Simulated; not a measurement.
# Monolayer Sr2CuBr2O2: surface electronic structure, part 2 of 3

How far below the vacuum do the levels of monolayer Sr2CuBr2O2 lie, and where along the normal do they sit?

DFT, LDA+U, plane-wave PAW, default files, scalar-relativistic.

So far, work function, upper face (eV): step 3 (relaxing the atoms) 6.17.

## 4. Layer-resolved bands, DOS and potential (continued)

The planar mean, electrostatic potential oscillates, so the rows of the table below give means over windows of 1.48 Å about each position, cut where the curve ends. Its maxima inside the range that stand out by 2 % of the span (Å: eV): 7.7: -5.26, 9.2: -0.935, 10.8: -0.935, 12.3: -5.26. Its minima: 7.3: -6.79, 8.5: -11.6, 10.1: -11.0, 11.6: -11.6, 12.8: -6.79.

From the Fermi level. Table of planar mean, electrostatic potential by z; means over each step:

```csv
z (Å),"planar mean, electrostatic potential (eV)"
0.74,6.24
2.22,6.24
3.70,6.24
5.18,6.03
6.66,-1.50
8.14,-8.10
9.62,-6.25
11.10,-6.24
12.58,-6.27
14.06,3.84
15.54,6.22
17.02,6.24
18.50,6.24
```

The intensity has structure finer than the step of the table below, so its rows give means over 1 eV, whole bins alone (the curve runs from -19.6 to 1.43 eV). Peaks (eV: height): Br K-beta valence -2.1: 100.0; Br K-beta valence, E along x -2.2: 107; Br K-beta valence, E along y -2.2: 107; Br K-beta valence, E along z -1.6: 90.5; Br L3-N1 -13.7: 100.0.

Shapes are the site's partial DOS without matrix elements, which overweights lines from ligand s bands. Table of intensity by emission energy less the core level's binding energy, zero at the Fermi level; means over each step; 7 of 10 lines; values in % of the unpolarised maximum:

```csv
emission energy less the core level's binding energy (eV),Br K-beta valence,"Br K-beta valence, E along x","Br K-beta valence, E along y","Br K-beta valence, E along z",Br L3-N1,Cu L-alpha,O K
-19,0.928,0.956,0.956,0.873,5.37,0.370,0.106
-18,1.11,1.15,1.15,1.03,8.43,0.642,0.189
-17,1.36,1.42,1.42,1.22,14.7,0.943,0.367
-16,1.65,1.75,1.75,1.45,28.7,0.969,0.717
-15,1.90,2.02,2.02,1.65,54.3,0.968,0.864
-14,2.02,2.12,2.12,1.80,90.9,0.847,0.415
-13,2.16,2.23,2.23,2.02,74.1,0.728,0.248
-12,2.46,2.51,2.51,2.37,32.6,0.761,0.215
-11,2.96,2.99,2.99,2.89,15.5,0.937,0.242
-10,3.70,3.73,3.73,3.65,8.81,1.27,0.311
-9,4.83,4.84,4.84,4.80,5.65,1.88,0.449
-8,6.61,6.61,6.61,6.63,3.95,3.14,0.760
-7,9.64,9.57,9.57,9.77,2.97,6.67,1.91
-6,15.2,15.0,15.0,15.7,2.44,21.5,9.32
-5,26.2,25.7,25.7,27.4,2.41,69.8,21.9
-4,47.4,47.7,47.7,46.8,2.88,82.7,23.0
-3,80.0,85.3,85.3,69.4,2.54,29.4,17.2
-2,97.8,103,103,87.1,1.96,24.2,42.6
-1,76.4,73.3,73.3,82.5,1.27,24.1,70.2
0,42.4,38.1,38.1,50.8,0.904,9.17,9.45
```

Sums over each group's atoms; left-over states aren't shared out by site. Site centres, by row:

```csv
group,element,shell,occupied states,centre of occupied part (eV),centre up to the window's top (eV)
layer 1,Br,4s,1.911,-13.72,-13.2
layer 1,Br,4p,5.695,-2.215,-2.099
layer 2,Sr,5s,0.402,-8.563,-0.1082
layer 2,Sr,4p,5.867,-15.17,-15.17
layer 2,Sr,5p,0.117,-2.805,-2.367
layer 3,Cu,4s,0.567,-8.543,-1.993
layer 3,Cu,3d,9.557,-4,-3.796
layer 3,O,2s,3.721,-15.83,-14.91
layer 3,O,2p,10.43,-2.619,-2.29
inner group,Sr,5s,0.402,-8.563,-0.1082
inner group,Sr,4p,5.867,-15.17,-15.17
inner group,Sr,5p,0.117,-2.805,-2.367
other layers,Br,4s,1.911,-13.72,-13.2
other layers,Br,4p,5.695,-2.215,-2.099
```

Broadened DOS, unweighted empty DOS against E, zero at the Fermi level; read off at these points:

```csv
E (eV),"broadened DOS, unweighted empty DOS (states/eV/cell)"
-0.93,1.3e-5
-0.72,4.7e-4
-0.42,0.0234
-0.23,0.128
-0.03,0.364
0.28,0.640
0.38,0.652
0.47,0.640
0.68,0.576
0.88,0.506
1.18,0.476
1.38,0.394
1.57,0.326
1.88,0.248
2.08,0.152
2.27,0.0668
2.58,0.00976
2.77,0.00144
2.98,1.4e-4
3.27,0.00210
3.48,0.0155
3.67,0.0675
3.98,0.381
4.17,1.03
4.38,2.22
4.58,3.39
4.88,3.73
5.08,3.94
5.28,4.62
5.47,4.94
5.58,4.86
5.78,4.72
```

Recipe: projected DOS times atomic cross section and asymmetry factor (linear light, 10° from the polarisation), occupied states only, Fermi edge at 300 K, a Lorentzian width of 0.1 eV growing by 0.08 eV per eV of binding energy, and a resolution of 0.3 eV. Each atom is damped by exp[−depth/(λ cos θ)], θ = 60° from the normal, λ from the universal curve. Curves are cut 10 eV under the photon energy, above any shell that the free atom's threshold puts out of reach, or at the lower edge of the window: 11.2 eV at 21.2 eV, 19.6 eV at 100 eV, 19.6 eV at 1486.7 eV, 19.6 eV at 5414.7 eV and 19.6 eV at 9251.7 eV. A star in tables and legends marks shells that hold the states left over by the projection (1.2 % of the filled ones), a stand-in for orbitals that the files don't project on. Matrix elements of the solid and inelastic losses aren't modelled, nor non-dipole terms, which matter above 3 keV.

How the area divides among the shells (%):

```csv
shell,21.2 eV,100 eV,1486.7 eV,5414.7 eV,9251.7 eV
Br 4s,0.0,5.4,12.0,25.3,35.1
Br 4p,65.9,3.1,21.9,19.4,16.2
Sr 4p,0.0,3.2,43.9,45.5,40.1
Cu 3d,3.5,46.6,12.2,1.9,0.8
O 2s,0.0,11.5,8.3,6.2,5.6
O 2p,29.3,30.0,0.8,0.1,0.1
```

Cross sections used, in Mb an electron:

```csv
shell,21.2 eV,100 eV,1486.7 eV,5414.7 eV,9251.7 eV
Br 4s,-,0.072,0.0013,9.5e-5,2.9e-5
Br 4p,3.2,0.032,8.7e-4,3.2e-5,6.5e-6
Sr 4p,-,0.056,0.0018,7.3e-5,1.5e-5
Cu 3d,0.80,0.72,8.0e-4,5.5e-6,5.7e-7
O 2s,-,0.26,9.4e-4,2.4e-5,4.8e-6
O 2p,2.7,0.29,6.3e-5,4.6e-7,5.3e-8
```

Regions along c: top from 11.5 to 16.9 Å, middle from 8.6 to 11.4 Å. The top region's edge passes close to a layer, so the weights are only a guide.

States with weight above 0.08 nearest the zero at M of the zone, within the window kept, -6.2 to 4.8 eV (levels that the program groups as degenerate share a row):

```csv
E (eV),"weight, total","weight, top","weight, middle",spin
-2.20,1.00,0.44,0.10,down
-1.50,1.00,0.02,0.96,up
-1.44,1.00,0.02,0.96,down
-0.94,2.00,0.04,1.91,up
-0.89,2.00,0.04,1.91,down
-0.85,1.00,0.34,0.31,up
-0.81,1.00,0.34,0.32,down
-0.76,1.00,0.01,0.99,up
-0.73,1.00,0.01,0.99,down
1.77,1.00,0.00,1.00,up
```

States with weight above 0.08 nearest the zero at Γ of the zone, within the window kept, -6.2 to 4.8 eV (levels that the program groups as degenerate share a row):

```csv
E (eV),"weight, total","weight, top","weight, middle",spin
-1.81,1.00,0.00,1.00,down
-1.81,1.00,0.32,0.35,down
-1.75,2.00,0.65,0.70,up
-1.73,2.00,0.67,0.65,down
-1.47,2.00,0.97,0.05,up
-1.47,2.00,0.97,0.05,down
-1.20,1.00,0.29,0.42,up
-1.18,1.00,0.28,0.42,down
-1.01,2.00,0.35,1.28,up
-0.98,2.00,0.33,1.33,down
```

The largest force component on a free atom is 0.116 eV/Å. The relaxation held a dispersion term that this run leaves out, so the two needn't agree; the term doesn't enter the levels. The work function differs by 0.07 eV from that of the relaxation's coarser mesh, a measure of the mesh error. At the Fermi level the DOS is 1.06 states/eV a cell, and on the broadened curves O 2p holds 44 % of the total there.

## 5. Core holes

System of this step: Sr2CuBr2O2. The cell holds 28 atoms: 8 Br, 8 Sr, 4 Cu and 8 O. Its edges and angles: a = 7.982 Å, b = 7.982 Å, c = 20.038 Å, α = 90.0°, β = 90.0°, γ = 90.0°. It derives from Sr2CuBr2O2. How the cell was made: sheets cut from a layered crystal; 1 sheet. Regions: L1, 4 atoms (4 Br); L2, 4 atoms (4 Sr); L3, 12 atoms (8 O and 4 Cu); in, 4 atoms (4 Sr); rest, 4 atoms (4 Br). Vacuum lies along c.

Core levels are what XPS measures. Each chosen atom gets a core hole in a self-consistent pass of its own, in a cell repeated 2×2×1 to part the hole from its images.

Contents of input.yaml:

```yaml
crystal:
  lattice:
    - [7.982, 0.0, 0.0]
    - [0.0, 7.982, 0.0]
    - [0.0, 0.0, 20.03798106]
  atoms:
    - { symbol: Br, position: [0.25, 0.25, 0.6455082699] }
    - { symbol: Br, position: [0.25, 0.75, 0.6455082699] }
    - { symbol: Br, position: [0.75, 0.25, 0.6455082699] }
    - { symbol: Br, position: [0.75, 0.75, 0.6455082699] }
    - { symbol: Sr, position: [0.0, 0.0, 0.5797051365] }
    - { symbol: Sr, position: [0.0, 0.5, 0.5797051365] }
    - { symbol: Sr, position: [0.5, 0.0, 0.5797051365] }
    - { symbol: Sr, position: [0.5, 0.5, 0.5797051365] }
[... 16 atom lines left out ...]
    - { symbol: Br, position: [0.25, 0.25, 0.3544917301] }
    - { symbol: Br, position: [0.25, 0.75, 0.3544917301] }
    - { symbol: Br, position: [0.75, 0.25, 0.3544917301] }
    - { symbol: Br, position: [0.75, 0.75, 0.3544917301] }
magnetization:
  spin_polarized: true
kpoints:
  mp_grid: { grid: [4, 4, 1] }
scf:
  occupations: { method: fermi_dirac, width: 0.02 }
  n_extra_bands: 8
hamiltonian:
  xc: lda
  pseudopotentials: { kind: paw }
  hubbard: [{ species: Cu, l: d, u_eff: 6 }]
output:
  forces: true
  write_potential: true
  volumetric_format: []
  core_levels:
    shells: { Sr: "3d", Br: "3d", O: "1s", Cu: "2p" }
    counted_from: fermi_level
```

On the command line:

```bash
$ dft run input.yaml --threads 4 --pin off --max-ram 12288MiB --backend cpu --events-out ev --progress --plain --runs-dir out
```

Wall time 36 min (4 threads of Arm Neoverse V2, shared host); peak memory 8.6 GiB.

The run was cut off at the time limit after its SCF loop had closed; no result of it is taken.

## 6. Before relaxation

System of this step: Sr2CuBr2O2. The cell holds 7 atoms: 2 Br, 2 Sr, 1 Cu and 2 O. Its edges and angles: a = 3.991 Å, b = 3.991 Å, c = 20.038 Å, α = 90.0°, β = 90.0°, γ = 90.0°. It derives from Sr2CuBr2O2. How the cell was made: sheets cut from a layered crystal; 1 sheet. Regions: L1, 1 atom (1 Br); L2, 1 atom (1 Sr); L3, 3 atoms (2 O and 1 Cu); in, 1 atom (1 Sr); rest, 1 atom (1 Br). Vacuum lies along c.

The unrelaxed cell shows how much of the result comes from relaxation.

Contents of input.yaml:

```yaml
crystal:
  lattice:
    - [3.991, 0.0, 0.0]
    - [0.0, 3.991, 0.0]
    - [0.0, 0.0, 20.03798106]
  atoms:
    - { symbol: Br, position: [0.5, 0.5, 0.625710795] }
    - { symbol: Sr, position: [0.0, 0.0, 0.589793425] }
    - { symbol: Cu, position: [0.5, 0.5, 0.5], spin: 0.6 }
    - { symbol: O, position: [0.0, 0.5, 0.5] }
    - { symbol: O, position: [0.5, 0.0, 0.5] }
    - { symbol: Sr, position: [0.0, 0.0, 0.410206575] }
    - { symbol: Br, position: [0.5, 0.5, 0.374289205] }
magnetization:
  spin_polarized: true
kpoints:
  mp_grid: { grid: [8, 8, 1] }
scf:
  occupations: { method: fermi_dirac, width: 0.02 }
  n_extra_bands: 9
hamiltonian:
  xc: lda
  pseudopotentials: { kind: paw }
  hubbard: [{ species: Cu, l: d, u_eff: 6 }]
output:
  forces: true
  write_potential: true
  volumetric_format: []
  efg: { contact_densities: true }
  dos:
    projected: true
    de: 0.05
    e_range: [-30, 12]
    method: { smearing: { sigma: 0.12, scheme: gaussian } }
  eigenstates:
    kpoints:
      - [0.5, 0.5, 0.0]
      - [0.475, 0.475, 0.0]
      - [0.45, 0.45, 0.0]
      - [0.425, 0.425, 0.0]
      - [0.4, 0.4, 0.0]
      - [0.375, 0.375, 0.0]
      # [... 40 more points ...]
      - [0.5, 0.42857143, 0.0]
      - [0.5, 0.46428571, 0.0]
    e_range: [-8.0, 6.0]
    unfold:
      supercell_matrix: [[1, 0, 0], [0, 1, 0], [0, 0, 1]]
      layers:
        axis: 3
        edges: [0.174668, 0.414696, 0.459593, 0.540407, 0.585304, 0.825332]
```

Run time: 28 s. Hardware: 4 threads; peak memory 1.3 GiB; 1.8 min of CPU time.

Numbers from this step:

```yaml
free_energy: -19948.8329 eV
energy_at_zero_smearing: -19948.8324 eV
smearing_term_ts: 0.001013 eV
fermi_energy: 1.239 eV
magnetization: 0.1996 μB
absolute_magnetization: 0.2058 μB
site_moments: 0.005354, -4.19e-4, 0.1206, 0.02631, 0.02631, -4.19e-4, 0.005354 μB
share_of_occupied_states_in_no_projected_shell: 0.0135 of the occupied states in the window
dos_at_the_fermi_level: 1.025 states/eV/cell
work_function_upper_face: 3.975 eV
work_function_lower_face: 3.975 eV
```

A(k,E), total, spin up over k along the path and E. Zero: Fermi level.

Values in eV⁻¹, 12 rows by 16 columns, each cell a mean:
```
2.81 2.60 1.45 1.87 2.37 2.61 2.77 2.69 2.31 2.27 2.00 1.89 2.08 2.70 3.04 2.83
0.26 0.43 1.22 1.70 2.50 2.17 1.83 1.98 2.65 2.34 1.74 1.61 1.46 0.94 0.38 0.26
0.55 0.27 0.19 0.24 0.48 1.45 1.85 1.69 0.82 0.31 0.25 0.25 0.21 0.18 0.26 0.55
0.52 0.80 0.67 0.22 0.18 0.23 0.32 0.27 0.19 0.16 0.16 0.16 0.19 0.58 0.80 0.52
0.56 0.42 0.53 0.91 0.59 0.29 0.27 0.27 0.29 0.43 0.71 0.83 0.93 0.64 0.43 0.56
2.83 2.91 2.75 2.00 1.71 1.81 1.78 1.82 2.05 2.21 2.04 1.97 2.15 2.72 2.90 2.83
1.25 1.34 1.65 2.50 3.12 2.91 2.56 2.64 2.65 2.48 2.47 2.54 2.33 1.66 1.34 1.25
0.60 0.69 0.83 1.17 1.97 3.50 4.41 4.03 3.01 2.41 2.15 1.98 1.48 1.02 0.75 0.60
3.90 3.78 3.67 3.68 3.91 4.05 4.03 4.07 3.87 3.43 2.97 2.89 3.06 3.29 3.69 3.90
3.72 3.95 4.24 4.43 3.86 2.76 2.32 2.51 3.34 3.68 3.57 3.55 3.81 4.19 3.98 3.72
1.69 1.55 1.30 0.84 0.51 0.42 0.40 0.41 0.50 0.99 1.65 1.77 1.73 1.52 1.54 1.69
0.27 0.22 0.18 0.15 0.13 0.11 0.11 0.11 0.12 0.15 0.18 0.20 0.19 0.20 0.23 0.27
```
Columns: k along the path (Å⁻¹) from 0 to 2.69; rows upwards: E (eV) from -7.7 to 4.72.

Peaks of A(k,E) at the labelled points: for each region the eleven nearest the zero at most, each over 6 % of that point's highest, and the highest may be left out; weight and spread sum the levels within three half widths or 0.3 eV, so near peaks share levels. Peaks of the spectral function, the first 40 of 84 rows:

```csv
point,weight on,E (eV),A (1/eV),weight near the peak,rms spread of levels (eV)
M,total,-6.36,3.874,2,0.025
M,total,-5.16,12.03,10,0.191
M,total,-4,12.12,10,0.142
M,total,-1.68,4.585,6,0.236
M,total,-1.2,8.751,8,0.261
M,total,-0.5,4.247,4,0.265
M,total,1.72,2.158,2,0.186
M,total,2.06,2.162,2,0.186
M,total,4.54,10.94,8,0.09
M,top,-5.18,1.316,0.749,0.078
M,top,-4.02,4.47,3.997,0.144
M,top,-1.02,0.767,0.512,0.103
M,top,4.5,4.035,2.96,0.09
M,middle,-6.36,2.965,1.575,0.025
M,middle,-5.16,7.914,7.456,0.207
M,middle,-3.96,1.826,0.934,0.038
M,middle,-1.7,3.96,5.189,0.24
M,middle,-1.2,6.702,6.211,0.263
M,middle,-0.5,3.71,2.915,0.252
M,middle,1.72,2.024,1.975,0.186
M,middle,2.06,2.014,1.975,0.186
M,middle,4.58,1.124,0.744,0.072
Γ,total,-5.44,4.143,4,0.28
Γ,total,-4.44,10.31,12,0.335
Γ,total,-3.96,9.175,10,0.247
Γ,total,-3.2,12.14,9,0.142
Γ,total,-2.36,8.001,8,0.325
Γ,total,-1.1,6.995,4,0.022
Γ,total,1.94,4.165,4,0.228
Γ,total,2.38,4.746,6,0.366
Γ,total,2.88,5.889,6,0.27
Γ,total,3.96,4.477,2,0
Γ,total,4.62,9.352,8,0.136
Γ,top,-4.5,0.899,1.256,0.407
Γ,top,-3.92,1.108,0.563,0.233
Γ,top,-3.2,4.061,3.006,0.094
Γ,top,-2.44,1.025,0.442,0.061
Γ,top,-1.84,0.69,0.565,0.266
Γ,top,-1.12,0.259,0.087,0.022
Γ,top,1.94,1.548,1.562,0.228
```

(Continued in part 3 of 3.)

[Logs are printed without paths, hosts, clocks, repeated set-up lines and the standing remarks that a program may print on its own settings, such as how far it seeks lower states.]

[Hosts, paths, dates, database ids (printed as entryN), source tags and the programs' standing remarks are cut or masked in the printed files.]

[Maps of the electrostatic potential energy from the program leave out the sawtooth potential of an applied field or a dipole correction, so their vacuum need not be flat; work functions include it.]
